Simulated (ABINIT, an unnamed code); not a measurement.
CsI (Pm-3m), treated twice.

Symmetry: Pm-3m, No. 221, cubic system. Conventional cell: a = 4.567 Å, b = 4.567 Å, c = 4.567 Å, α = 90.00°, β = 90.00°, γ = 90.00°. Nearest to Cs lie 8 I at 3.95 Å. Nearest to I lie 8 Cs at 3.95 Å. Farther neighbours and most contacts between anions are not listed.

```
Cs I
1.0
     4.56670    0.00000    0.00000
     0.00000    4.56670    0.00000
     0.00000    0.00000    4.56670
Cs I
1 1
Direct
  0.00000 0.00000 0.00000
  0.50000 0.50000 0.50000
```

The cell and positions come from the Crystallography Open Database and are kept as given unless a step says otherwise. Spin-orbit coupling is left out unless a run names it.

The first (ABINIT, G0W0 on LDA, norm-conserving files, 2×2×2 mesh, 71 bands, screening to 114.3 eV, Godby-Needs plasmon pole) moved the gap on the mesh from 3.52 eV to 5.36 eV.

**Question.** What gap does the second give (ABINIT, one-shot COHSEX on LDA, norm-conserving files, 2×2×2 mesh, 71 bands, screening to 114.3 eV, static)?

6.41 eV, that is +1.05 eV from the first. The static limit lacks the factor Z and usually overshoots.

In the one-shot COHSEX run levels were corrected at 2 k points alone, so a gap called «on the mesh» is the least over those, and an edge elsewhere would be missed.

The 2×2×2 mesh is coarse for this cell, which bears on the long-range parts of exchange and screening.

Measured cost of this study's runs, whether or not they are used above (ABINIT, LDA, CsI, 2 atoms, cutoff 31 Ha), all on 1 thread of Arm Neoverse V1, shared host:

| run | k-mesh | bands | screening cutoff | frequencies | wall time |
| --- | --- | --- | --- | --- | --- |
| SCF | 4×4×4 | – | – | – | 20 s |
| states at fixed density | 2×2×2 | 178 | – | – | 2.3 min |
| screening | 2×2×2 | 71 | 4.2 Ha | plasmon pole | 11 s |
| G0W0 self-energy | 2×2×2 | 71 | 4.2 Ha | plasmon pole | 15 s |
| one-shot COHSEX self-energy | 2×2×2 | 71 | 4.2 Ha | – | 3.3 s |

Each time is that of one step. Some steps read the files of earlier runs, which need not all be listed here.

[Paths, hosts, dates, memory and timing lines, banners, echoed tables and standing remarks are left out of the program output.]

[Logs are printed without paths, hosts, clocks, repeated set-up lines and the standing remarks that a program may print on its own settings, such as how far it seeks lower states.]

[Runs of the session that timed out or met a known fault of the program may be left out.]

[Hosts, paths, dates, database ids (printed as entryN), source tags and the programs' standing remarks are cut or masked in the printed files.]

[G0W0 gaps are taken among the corrected bands and points alone; a level outside them can change the order at an edge.]

[Where the unnamed code stands beside ABINIT at settings called matched, ABINIT's density can come from a denser mesh and the files from another edition; pairs whose starting gaps differed by over 0.03 eV were left out, so agreement reads better than it is.]
